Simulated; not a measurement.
PbTe (Fm-3m): least direct gap against volume

The cell of PbTe (Fm-3m) is scaled evenly and the response computed anew at each volume, on one mesh.

Cell: a, b, c = 4.569, 4.569, 4.569 Å (primitive vectors), 2 atoms.

Method: PBE, independent particles, k-mesh 6×6×6 with interpolation inside its cells, Gaussian parameter 0.1 eV.

Launch of the response step: `dft run input.yaml --threads 4 --pin off --max-ram 8192MiB --backend cpu --events-out ev --progress --plain --runs-dir out`. The series took 79 s in all, on 4 threads of Arm Neoverse V1 (shared host).

```
V/V₀  V (Å³, primitive cell)  least direct gap (eV)
0.94                   63.41                 0.5852
0.96                   64.76                      ?
0.98                   66.11                 0.6864
1.00                   67.46                 0.7311
1.02                   68.81                 0.7723
1.04                   70.16                 0.8100
1.06                   71.51                 0.8445
```

For small changes the quantity should be close to linear in ln V.

Working, on the rows shown:

| x = ln(V/V₀) | y = least direct gap |
| --- | --- |
| -0.0618754 | 0.5852 |
| -0.0202027 | 0.6864 |
| 0 | 0.7311 |
| 0.0198026 | 0.7723 |
| 0.0392207 | 0.81 |
| 0.0582689 | 0.8445 |

Means: x̄ = 0.005869, ȳ = 0.73825. Σ(x − x̄)(y − ȳ) = 0.0202, Σ(x − x̄)² = 0.009356. Slope = 0.0202 / 0.009356 = 2.159; intercept = ȳ − slope · x̄ = 0.72558. The line misses the rows shown by at most 0.0069 eV.

Fill in the last column of the withheld row.

At x = -0.040822 the line gives y = 0.63745 eV. The run gave 0.6378 eV, so the interpolation is off by 0.00035 eV, 0.1 % of the range in the table.

Between the rows on either side of x = 0 the slope is (0.7723 − 0.6864) / (0.019803 − (-0.020203)) = 2.147. That is a volume deformation potential of 2.1 eV: the least direct gap on this mesh narrows by 21 meV for each per cent of compression. Spin-orbit coupling is left out.

[Logs are printed without paths, hosts, clocks, repeated set-up lines and the standing remarks that a program may print on its own settings, such as how far it seeks lower states.]
